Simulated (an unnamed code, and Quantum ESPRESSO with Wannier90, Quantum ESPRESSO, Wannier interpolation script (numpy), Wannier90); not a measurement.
# Fe in the unnamed code and in Quantum ESPRESSO with Wannier90

The same cell of Fe goes through two programs. Which numbers are robust?

Program: unnamed code, and Quantum ESPRESSO with Wannier90. Level of theory: PBEsol, plane waves, spinors with spin–orbit coupling; Wannier interpolation. Results are calculated unless marked as measured.

This is a report of a sequence of runs, with most program output left out.

## 1. Set-up

It takes space group Fmmm (No. 69, orthorhombic). The conventional cell has a = 3.400 Å, b = 3.452 Å, c = 3.710 Å, α = 90.00°, β = 90.00°, γ = 90.00°. Nearest to Fe lie 12 Fe at 2.42 to 2.53 Å.

The cell is taken from the Materials Project. This is not the structure that the element takes at ambient conditions.

## 2. The state with spin–orbit coupling, the unnamed code

Anomalous and spin Hall currents need spin–orbit coupling here, so the states are spinors from the start. The run fixes the density and the energy scale for the windows of the Wannier step. With the coupling on, the direction of the moments lowers the symmetry and decides which components may be finite. A path through the zone is solved too, as a test for the model.

Starting order: parallel moments, majority spin along (0.00, 0.00, 1.00).

input.yaml

```yaml
crystal:
  lattice:
    - [1.7000753688, -1.7262356591, 0.0]
    - [1.7000753688, 1.7262356591, 0.0]
    - [0.0, 0.0, 3.7097032485]
  atoms:
    - { symbol: Fe, position: [0.5, 0.5, 0.5], spin: 2.8, spin_axis: [0.0, 0.0, 1.0] }
    - { symbol: Fe, position: [0.0, 0.0, 0.0], spin: 2.8, spin_axis: [0.0, 0.0, 1.0] }
kpoints:
  mp_grid: { grid: [9, 9, 6] }
  band_path:
    path:
      - [0.0, 0.0, 0.0]
      - [-0.5, 0.5, 0.0]
      - [-0.2824614287, 0.7175385713, 0.0]
      - [0.2824614287, 0.2824614287, 1.0]
      - [0.0, 0.0, 1.0]
      - [-0.2912211874, 0.2912211874, 1.0]
    npoints: 15
scf:
  occupations: { method: fermi_dirac, width: 0.05 }
  n_extra_bands: 22
  max_iter: 120
hamiltonian:
  xc: pbesol
  pseudopotentials: { kind: nc_fr }
magnetization:
  noncollinear: true
  spin_orbit: true
basis:
  ecutwfc: 980.0
output:
  write_bands: true
  eigenvalues: true
checkpoint:
  write: ck
```

Started as:

```console
$ dft run input.yaml --threads 2 --pin off --max-ram 6144MiB --backend cpu --events-out ev --progress --plain --runs-dir out
```

Wall time 1.7 min (2 threads of Arm Neoverse V1, shared host); peak memory 0.68 GiB; 3.4 min of CPU time.

Read from the output:

- Fermi energy: 19.47 eV
- magnetization: 4.631 μB

The run ends ferromagnetic, in the typed pattern.

The cutoff lies under the one recommended for these potentials, to save time; total energies need not be converged at it.

## 3. Wannier functions

Hall sums need up to millions of k-points, far too many to solve directly. Wannier functions carry the Hamiltonian from a coarse mesh to any point. States in the frozen window are kept exactly on the mesh, and the wide outer window gives the s and p orbitals states to project on.

Trial orbitals: Fe 4s, Fe 4p and Fe 3d (36 spinor functions). The windows are counted from the Fermi energy of the run before: outer to 48.0 eV above it, frozen to 3.0 eV.

input.yaml, the sections that differ from step 2:

```yaml
kpoints:
  mp_grid: { grid: [9, 9, 6] }
checkpoint:
  read: ck
  post_process_only: true
output:
  wannier:
    kmesh: [6, 6, 4]
    projections:
      - { species: Fe, l: s, shell: 4 }
      - { species: Fe, l: p, shell: 4 }
      - { species: Fe, l: d, shell: 3 }
    seedname: w
    disentanglement:
      window: [10.41, 67.47]
      frozen_window: [10.41, 22.47]
      conv_tol: 1.0e-07
      mix: 0.5
    minimise: true
    conv_tol: 1.0e-05
    max_iter: 1500
    write_tb: true
    ahc: { kmesh: [18, 18, 12], sigma_tolerance_s_per_cm: 10.0 }
# crystal, scf, hamiltonian, magnetization, basis: as in step 2
```

The job ended after 13 min (2 threads; peak memory 1.7 GiB; 25 min of CPU time).

This step gave:

```
gauge-invariant spread                         : 21.24 Å²
total spread                                   : 27.17 Å²
line searches of the spread                    : 61
subspace iterations                            : 87
mean miss of frozen states between mesh points : 0.004553 eV
```

The run warns that some states missed the solver's threshold; the test on the path below shows whether that reached the model.

## 4. Interpolation on dense meshes

The Berry curvature peaks sharply where spin–orbit coupling splits states near the Fermi energy, so the sum is repeated on finer meshes, and a temperature smooths the occupation step.

A script picks the subspace from the projections, lowers the spread by a short descent, and takes spin and orbital operators from the orthonormalised projections. Pairs of states closer than 0.02 eV are damped in the spin and orbital sums (the key broadening serves the optics alone). Meshes are rounded to multiples of the Wannier mesh, and the results are averaged over the point group, which imposes its zeros and equalities. The tops of the windows are set anew from the energies on the Wannier mesh. The key l_leaves_out drops the listed p shells from the orbital operator. Vectors are given as (σ_yz, σ_zx, σ_xy). The axis is that of the majority spin, which the programs print as a positive magnetization (up less down electrons); the magnetic moment of electrons points against their spin, so papers that count along it give the other sign.

berry.in

```
seed = w
model = projections
fermi_energy = 19.47036
temperature = 300
threads = 2
electrons = 16
moments = -0.000 0.000 2.300  0.000 0.000 2.301
meshes = 18 18 12  36 36 24  54 54 36
reduce_mesh = true
outer_window = 10.41 67.07
frozen_window = 10.41 22.47
subspace_iterations = 15
spread_steps = 150
start = atomic
l_leaves_out = 3 4  # p shells of the metals
broadening = 0.1
plane = -0.5 -0.0 -0.5  1 0 0  0 0 1
plane_points = 61
node_window = 0.2
node_mesh = 14
tight_binding_limit = true
bands_file = bands.tsv
path = 0 0 0  -0.5 0.5 0  -0.28246143 0.71753857 0  0.28246143 0.28246143 1  0 0 1  -0.29122119 0.29122119 1
check_window = 1.5
```

Started as:

```console
$ python berry.py berry.in
```

It took 83 s on 2 threads; peak memory 0.69 GiB; 2.3 min of CPU time.

The model follows the run's bands within 1.5 eV of the Fermi energy to 14 meV r.m.s. and 136 meV at worst, inside the 50 and 400 meV that were set as limits.

On the meshes from coarse to fine the Hall conductivity along the spin axis at 300 K reads -1337, -1480 and -1469 S/cm. The last step changes it by under 1 %, so at the Fermi energy the sum has settled for this model.

On the meshes from coarse to fine the spin Hall component z:xy at 300 K reads -234, -289 and -259 (hbar/e) S/cm. The last step changes it by about 12 %, so the sum is not converged.

T = 300 K, mesh [54, 54, 36]. Anomalous Hall conductivity, xy against shift of the Fermi energy, zero at the neutral filling:

```
shift of the Fermi energy (eV)  anomalous Hall conductivity, xy (S/cm)
                         -1.50                                    -305
                         -1.40                                    -130
                         -1.35                                     156
                         -1.25                                     150
                         -1.20                                    10.7
                         -1.10                                    -162
                         -1.00                                    -610
                         -0.95                                    -620
                         -0.85                                    -466
                         -0.75                                    -658
                         -0.70                                    -822
                         -0.60                                   -1317
                         -0.55                                   -1462
                         -0.45                                    -957
                         -0.35                                   -1104
                         -0.30                                   -1096
                         -0.20                                   -1187
                         -0.10                                   -1701
                         -0.05                                   -1695
                          0.00                                   -1469
                          0.05                                   -1261
                          0.10                                   -1165
                          0.20                                    -961
                          0.30                                    -809
                          0.35                                    -776
                          0.45                                    -778
                          0.55                                    -698
                          0.60                                    -594
                          0.70                                    -519
                          0.75                                    -462
                          0.85                                    -427
                          0.95                                    -258
                          1.00                                    -275
                          1.10                                    -196
                          1.20                                    -205
                          1.25                                    -211
                          1.35                                    -451
                          1.40                                    -606
                          1.50                                    -596
```

T = 300 K, mesh [54, 54, 36]. Spin Hall conductivity, z:xy against shift of the Fermi energy, zero at the neutral filling:

```
shift of the Fermi energy (eV)  spin Hall conductivity, z:xy ((hbar/e) S/cm)
                         -1.50                                          -246
                         -1.40                                          -376
                         -1.35                                          -484
                         -1.25                                          -367
                         -1.20                                          -276
                         -1.10                                          -131
                         -1.00                                            22
                         -0.95                                          46.4
                         -0.85                                          61.8
                         -0.75                                           156
                         -0.70                                           217
                         -0.60                                           324
                         -0.55                                           274
                         -0.45                                           323
                         -0.35                                           522
                         -0.30                                           496
                         -0.20                                           251
                         -0.10                                          -200
                         -0.05                                          -252
                          0.00                                          -259
                          0.05                                          -317
                          0.10                                          -360
                          0.20                                          -300
                          0.30                                          -226
                          0.35                                          -208
                          0.45                                          -192
                          0.55                                          -163
                          0.60                                          -118
                          0.70                                          -110
                          0.75                                          -113
                          0.85                                          -125
                          0.95                                           -94
                          1.00                                         -92.4
                          1.10                                         -69.6
                          1.20                                         -73.7
                          1.25                                         -64.7
                          1.35                                         -84.3
                          1.40                                          -130
                          1.50                                          -226
```

## 5. Self-consistent run, Quantum ESPRESSO

The second program starts from the same cell and the same pattern of moments (typed as fractions of the valence charge, somewhat larger).

Starting order: parallel moments, majority spin along (0.00, 0.00, 1.00).

scf.in

```
&control
  calculation = 'scf', prefix = 'w', outdir = './tmp', pseudo_dir = './pseudo'
/
&system
  ibrav = 0, nat = 2, ntyp = 1
  ecutwfc = 77
  occupations = 'smearing', smearing = 'fd', degauss = 0.003675
  nbnd = 55
  noncolin = .true., lspinorb = .true.
  starting_magnetization(1) = 0.262, angle1(1) = 0.0000, angle2(1) = 0.0000
/
&electrons
  conv_thr = 1e-09, mixing_beta = 0.4, mixing_mode = 'plain', electron_maxstep = 100
/
CELL_PARAMETERS angstrom
 1.70007537 -1.72623566 0.00000000
 1.70007537 1.72623566 0.00000000
 0.00000000 0.00000000 3.70970325
ATOMIC_SPECIES
 Fe 1.0 Fe.upf
ATOMIC_POSITIONS crystal
 Fe 0.50000000 0.50000000 0.50000000
 Fe 0.00000000 0.00000000 0.00000000
K_POINTS automatic
 9 9 6 0 0 0
```

Started as:

```console
$ OMP_NUM_THREADS=1 mpirun -n 2 pw.x -nk 2 -in scf.in > scf.out
```

This step gave:

```
Fermi energy           : 19.47 eV
magnetization          : 0, 0, 4.63 μB
absolute magnetization : 4.78 μB
```

The run ends ferromagnetic, in the typed pattern.

## 6. Non-self-consistent run

This interface needs every point of a uniform mesh, without symmetry, and many empty states for the outer window.

nscf.in

```
&control
  calculation = 'nscf', prefix = 'w', outdir = './tmp', pseudo_dir = './pseudo', verbosity = 'low'
/
&system
  ibrav = 0, nat = 2, ntyp = 1
  ecutwfc = 77
  occupations = 'smearing', smearing = 'fd', degauss = 0.003675
  nbnd = 90
  noncolin = .true., lspinorb = .true.
  starting_magnetization(1) = 0.262, angle1(1) = 0.0000, angle2(1) = 0.0000
  nosym = .true., noinv = .true.
/
&electrons
  conv_thr = 1e-09, mixing_beta = 0.4, mixing_mode = 'plain', electron_maxstep = 100, diago_full_acc = .true.
/
CELL_PARAMETERS angstrom
 1.70007537 -1.72623566 0.00000000
 1.70007537 1.72623566 0.00000000
 0.00000000 0.00000000 3.70970325
ATOMIC_SPECIES
 Fe 1.0 Fe.upf
ATOMIC_POSITIONS crystal
 Fe 0.50000000 0.50000000 0.50000000
 Fe 0.00000000 0.00000000 0.00000000
K_POINTS crystal
144
 0.0000000000 0.0000000000 0.0000000000 0.00694444
 0.0000000000 0.0000000000 0.2500000000 0.00694444
 0.0000000000 0.0000000000 0.5000000000 0.00694444
 ... (the rest of the uniform mesh)
```

Started as:

```console
$ OMP_NUM_THREADS=1 mpirun -n 2 pw.x -nk 2 -in nscf.in > nscf.out
```

Hardware: 2 MPI ranks.

## 7. The interface to Wannier90

Overlaps between neighbouring points give spreads and the position operator; the spin matrices serve the spin current.

pw2wan.in

```
&inputpp
  outdir = './tmp', prefix = 'w', seedname = 'w'
  write_mmn = .true., write_amn = .true., write_spn = .true., spn_formatted = .true.
/
```

Started as:

```console
$ OMP_NUM_THREADS=1 mpirun -n 2 pw2wannier90.x -in pw2wan.in > pw2wannier90.out
```

## 8. Wannier90

The subspace is chosen for smoothness across the zone with the frozen states kept; with no localisation steps the functions are the projections of the trial orbitals on that subspace.

w.win

```
num_wann = 36
num_bands = 74
exclude_bands = 1-16
dis_win_max = 70.62
dis_froz_max = 22.47
dis_num_iter = 100
dis_conv_tol = 1e-7
dis_mix_ratio = 0.8
num_iter = 0
conv_tol = 1e-6
conv_window = 4
num_print_cycles = 50
guiding_centres = true
spinors = true
spn_formatted = true
write_u_matrices = true
begin projections
f=0.500000,0.500000,0.500000:s;p;d
f=0.000000,0.000000,0.000000:s;p;d
end projections
begin unit_cell_cart
ang
 1.70007537 -1.72623566 0.00000000
 1.70007537 1.72623566 0.00000000
 0.00000000 0.00000000 3.70970325
end unit_cell_cart
begin atoms_frac
Fe 0.50000000 0.50000000 0.50000000
Fe 0.00000000 0.00000000 0.00000000
end atoms_frac
mp_grid = 6 6 4
begin kpoints
 0.0000000000 0.0000000000 0.0000000000
 0.0000000000 0.0000000000 0.2500000000
 0.0000000000 0.0000000000 0.5000000000
 ... (the rest of the uniform mesh)
end kpoints
```

Started as:

```console
$ OMP_NUM_THREADS=1 mpirun -n 2 wannier90.x w > wannier90.out
```

Wannier90's subspace iteration was stopped at its cap, which is common practice; the check of the interpolation is the first test of the model.

This step gave:

```yaml
gauge_invariant_spread: 20.26 Å²
diagonal_spread: 2.42e-5 Å²
off_diagonal_spread: 17.13 Å²
total_spread: 37.39 Å²
```

Interpolated by postw90 (geninterp) along a path through the zone, the model misses the run's bands near the Fermi energy by 12 meV r.m.s. (137 meV at most).

(Part 1 of 2 ends here.)

[Logs and program files are shortened in this print: banners, set-up blocks, solver, clock and traceback lines can be left out without a mark of their own.]

[Logs are printed without paths, hosts, clocks, repeated set-up lines and the standing remarks that a program may print on its own settings, such as how far it seeks lower states.]

[Hosts, paths, dates, database ids (printed as entryN), source tags and the programs' standing remarks are cut or masked in the printed files.]

[Where a cell is said to come from a database of computed structures, the database is the Materials Project.]

[Lattice constants of own cells that a recipe calls measured were typed without a cited source.]

[This study's Quantum ESPRESSO runs used version 7.5.]
